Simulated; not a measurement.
# BaZnPF (P4/nmm): bands and screening cutoff converge together

Aim: vary empty bands and screening cutoff apart and together in G0W0 on BaZnPF (P4/nmm).

Calculated with an electronic-structure code; G0W0 on PBE, plane waves, PAW; PAW set soft_1.

Report form: the programs' logs are mostly left out.

## (1) The structure

Symmetry: P4/nmm, No. 129, tetragonal system. Conventional cell: a = 4.156 Å, b = 4.156 Å, c = 9.457 Å, α = 90.00°, β = 90.00°, γ = 90.00°. Nearest to Ba lie 4 F at 2.62 Å and 4 P at 3.41 Å. Nearest to Zn lie 4 P at 2.51 Å. P has 4 Zn at 2.51 Å and 4 Ba at 3.41 Å nearest. Nearest to F lie 4 Ba at 2.62 Å. Farther neighbours and most contacts between anions are not listed.

The cell and positions come from the Crystallography Open Database and are kept as given unless a step says otherwise. Spin-orbit coupling is left out unless a step names it.

## (2) 131 empty bands, screening to 50 eV

Now the one-shot GW correction: screening in the RPA, then the self-energy of the levels asked for. This step takes PAW set soft_1 files.

input.yaml reads:

```yaml
crystal:
  lattice:
    - [4.15634, 0.0, 0.0]
    - [0.0, 4.15634, 0.0]
    - [0.0, 0.0, 9.45743]
  atoms:
    - { symbol: Ba, position: [0.5, 0.0, 0.33177] }
    - { symbol: Ba, position: [0.0, 0.5, 0.66823] }
    - { symbol: Zn, position: [0.5, 0.5, 0.0] }
    - { symbol: Zn, position: [0.0, 0.0, 0.0] }
    - { symbol: P, position: [0.0, 0.5, 0.1491] }
    - { symbol: P, position: [0.5, 0.0, 0.8509] }
    - { symbol: F, position: [0.5, 0.5, 0.5] }
    - { symbol: F, position: [0.0, 0.0, 0.5] }
kpoints:
  mp_grid: { grid: [4, 4, 2] }
hamiltonian:
  xc: pbe
  pseudopotentials: { kind: paw, paw: { folder: soft_1 } }
scf:
  occupations: { method: fixed }
gw:
  n_empty_bands: 131
  ecut_chi: 50
  qp_bands: [v2, c2]
  qp_kpoints: band_edges
  screening: { model: contour_deformation }
```

Started as:

```bash
> dft run input.yaml --threads 2 --pin off --max-ram 92160MiB --backend cuda --events-out ev --progress --plain --runs-dir out --devices 1 --max-vram 13GiB
```

Elapsed: 16 s, on 1 × NVIDIA H100 80GB HBM3 (shared by 6 runs) with 2 threads of AMD EPYC 7R13 (Zen 3), shared host; peak memory 1.2 GiB.

This step gave:

```yaml
bands_summed: 165
rpa_eps_infinity_on_this_mesh_eigenvalues: 4.519, 10.09, 10.09
plane_waves_in_the_screening_matrix: 135
q_points_in_the_mesh: 32
g0w0_gap_on_the_mesh: 1.336 eV
k_of_the_valence_top: 0, 0, 0
k_of_the_conduction_bottom: 0, 0, 0
starting_gap_on_the_mesh: 0.4246 eV
z_at_the_valence_top: 0.7600
z_at_the_conduction_bottom: 0.7834
least_direct_g0w0_gap_on_the_computed_points: 1.336 eV
```

The gap on the mesh goes from 0.42 eV to 1.34 eV, a correction of +0.91 eV. Between the two edge states, bare exchange in place of the xc potential would open the gap by 5.95 eV, and correlation takes back 5.04 eV.

## (3) 681 empty bands, screening to 50 eV

input.yaml, as its differences from that of step 2:

```diff
@@ -22,3 +22,3 @@
 gw:
-  n_empty_bands: 131
+  n_empty_bands: 681
   ecut_chi: 50
```

Run time: 33 s. Hardware: 1 × NVIDIA H100 80GB HBM3 (shared by 6 runs) with 2 threads; peak memory 1.9 GiB.

This step gave:

```
bands summed                                 : 715
RPA ε∞ on this mesh (eigenvalues)            : 4.537, 10.15, 10.15
plane waves in the screening matrix          : 135
G0W0 gap on the mesh                         : 1.236 eV
k of the valence top                         : 0, 0, 0
k of the conduction bottom                   : 0, 0, 0
starting gap on the mesh                     : 0.4246 eV
least direct G0W0 gap on the computed points : 1.236 eV
```

Against the run with 4×4×2 mesh, 131 empty bands, screening to 50 eV, PAW set soft_1 files, the gap moves by −0.10 eV.

## (4) 370 empty bands, screening to 100 eV

Another rung: the empty bands reach about as high as the screening cutoff, so the two stay in balance.

input.yaml, as its differences from that of step 3:

```diff
@@ -22,4 +22,4 @@
 gw:
-  n_empty_bands: 681
-  ecut_chi: 50
+  n_empty_bands: 370
+  ecut_chi: 100
   qp_bands: [v2, c2]
```

Elapsed: 36 s, on 1 × NVIDIA H100 80GB HBM3 (shared by 6 runs) with 2 threads; peak memory 1.7 GiB.

The G0W0 gap on the mesh is 1.299 eV.

## (5) 1927 empty bands, screening to 100 eV

input.yaml, as its differences from that of step 4:

```diff
@@ -22,3 +22,3 @@
 gw:
-  n_empty_bands: 370
+  n_empty_bands: 1927
   ecut_chi: 100
```

Wall time 2.9 min (1 × NVIDIA H100 80GB HBM3 (shared by 6 runs) with 2 threads); peak memory 4.7 GiB.

The G0W0 gap on the mesh is 1.273 eV.

## (6) 131 empty bands, screening to 150 eV

input.yaml, as its differences from that of step 5:

```diff
@@ -22,4 +22,4 @@
 gw:
-  n_empty_bands: 1927
-  ecut_chi: 100
+  n_empty_bands: 131
+  ecut_chi: 150
   qp_bands: [v2, c2]
```

It took 13 s on 1 × NVIDIA H100 80GB HBM3 (shared by 6 runs) with 2 threads; peak memory 2.2 GiB.

The G0W0 gap on the mesh is 1.362 eV.

## (7) 681 empty bands, screening to 150 eV

input.yaml, as its differences from that of step 6:

```diff
@@ -22,3 +22,3 @@
 gw:
-  n_empty_bands: 131
+  n_empty_bands: 681
   ecut_chi: 150
```

It took 45 s on 1 × NVIDIA H100 80GB HBM3 (shared by 6 runs) with 2 threads; peak memory 2.7 GiB.

The G0W0 gap on the mesh is 1.314 eV.

## (8) 1210 empty bands, screening to 220 eV

input.yaml, as its differences from that of step 7:

```diff
@@ -22,4 +22,4 @@
 gw:
-  n_empty_bands: 681
-  ecut_chi: 150
+  n_empty_bands: 1210
+  ecut_chi: 220
   qp_bands: [v2, c2]
```

It took 86 s on 1 × NVIDIA H100 80GB HBM3 (shared by 6 runs) with 2 threads; peak memory 5.3 GiB; 2.6 min of CPU time.

The G0W0 gap on the mesh is 1.320 eV.

## (9) 370 empty bands, screening to 300 eV

input.yaml, as its differences from that of step 8:

```diff
@@ -22,4 +22,4 @@
 gw:
-  n_empty_bands: 1210
-  ecut_chi: 220
+  n_empty_bands: 370
+  ecut_chi: 300
   qp_bands: [v2, c2]
```

The job ended after 32 s (1 × NVIDIA H100 80GB HBM3 (shared by 6 runs) with 2 threads; peak memory 9.5 GiB; 54 s of CPU time).

The G0W0 gap on the mesh is 1.320 eV.

## (10) 1927 empty bands, screening to 300 eV

input.yaml, as its differences from that of step 9:

```diff
@@ -22,3 +22,3 @@
 gw:
-  n_empty_bands: 370
+  n_empty_bands: 1927
   ecut_chi: 300
```

Elapsed: 4 min, on 1 × NVIDIA H100 80GB HBM3 (shared by 6 runs) with 2 threads; peak memory 11 GiB; 7.2 min of CPU time.

The G0W0 gap on the mesh is 1.330 eV.

## (11) The grid

Start PBE, 4×4×2 mesh. Times are wall times on 1 × NVIDIA H100 80GB HBM3 (shared by 6 runs) with 2 threads of AMD EPYC 7R13 (Zen 3), shared host, good to a factor of about two.

```
cutoff (eV)  plane waves at q = 0  bands summed  gap (eV)  Σc valence (eV)  Σc conduction (eV)     time
         50                   135           165     1.336             1.83               -3.21     16 s
         50                   135           715     1.236             1.64               -3.50     33 s
        100                   379           404     1.299             1.56               -3.51     36 s
        100                   379          1961     1.273             1.48               -3.63  2.9 min
        150                   675           165     1.362             1.86               -3.15     13 s
        150                   675           715     1.314             1.46               -3.60     45 s
        220                  1191          1244     1.320             1.39               -3.66     86 s
        300                  1911           404     1.320             1.56               -3.49     32 s
        300                  1911          1961     1.330             1.36               -3.68    4 min
```

## (12) What came out

| Item | Value |
| --- | --- |
| 165 bands, 50 eV | 1.336 eV |
| 715 bands, 50 eV | 1.236 eV |
| 404 bands, 100 eV | 1.299 eV |
| 1961 bands, 100 eV | 1.273 eV |
| 165 bands, 150 eV | 1.362 eV |
| 715 bands, 150 eV | 1.314 eV |
| 1244 bands, 220 eV | 1.320 eV |
| 404 bands, 300 eV | 1.320 eV |
| 1961 bands, 300 eV | 1.330 eV |
| estimated limit along the diagonal | 1.35 eV |
| mesh and start | 4×4×2, PBE |

What this shows: At 50 eV, going from 165 to 715 bands moves the gap by −0.10 eV. At 100 eV, going from 404 to 1961 bands moves the gap by −0.03 eV. At 150 eV, going from 165 to 715 bands moves the gap by −0.05 eV. At 300 eV, going from 404 to 1961 bands moves the gap by +0.01 eV. At 165 bands, raising the cutoff from 50 to 150 eV moves it by +0.03 eV. At 715 bands, raising the cutoff from 50 to 150 eV moves it by +0.08 eV. At 404 bands, raising the cutoff from 100 to 300 eV moves it by +0.02 eV. At 1961 bands, raising the cutoff from 100 to 300 eV moves it by +0.06 eV. Along the diagonal, where both rise together, the two highest rungs point to 1.35 eV. Gaps are over the mesh's points; an edge off the mesh would be missed. A low cutoff hides what high bands add, so a band series at one cutoff can look settled before the gap is. The 4×4×2 mesh is coarse for this cell (its supercell is 17 Å along the shortest edge). The RPA ε∞ on it, from the PBE start, is 4.50 and 10.06; such meshes misread the long-range screening, most where the gap is narrow. A d shell, filled or nearly so, lies near the gap. One-shot GW converges very slowly in bands there, not always from below, and on a semilocal start the gap tends to come out low; starts rich in exact exchange can overshoot instead. The many-body steps are scalar-relativistic: spin-orbit coupling is not in them.

[Paths, hosts, dates, memory and timing lines, banners, echoed tables and standing remarks are left out of the program output.]

[Logs are printed without paths, hosts, clocks, repeated set-up lines and the standing remarks that a program may print on its own settings, such as how far it seeks lower states.]

[Runs of the session that timed out or met a known fault of the program may be left out.]

[Cells called generated may have been cut or substituted from an entry of the Crystallography Open Database or the Materials Project.]

[Hosts, paths, dates, database ids (printed as entryN), source tags and the programs' standing remarks are cut or masked in the printed files.]
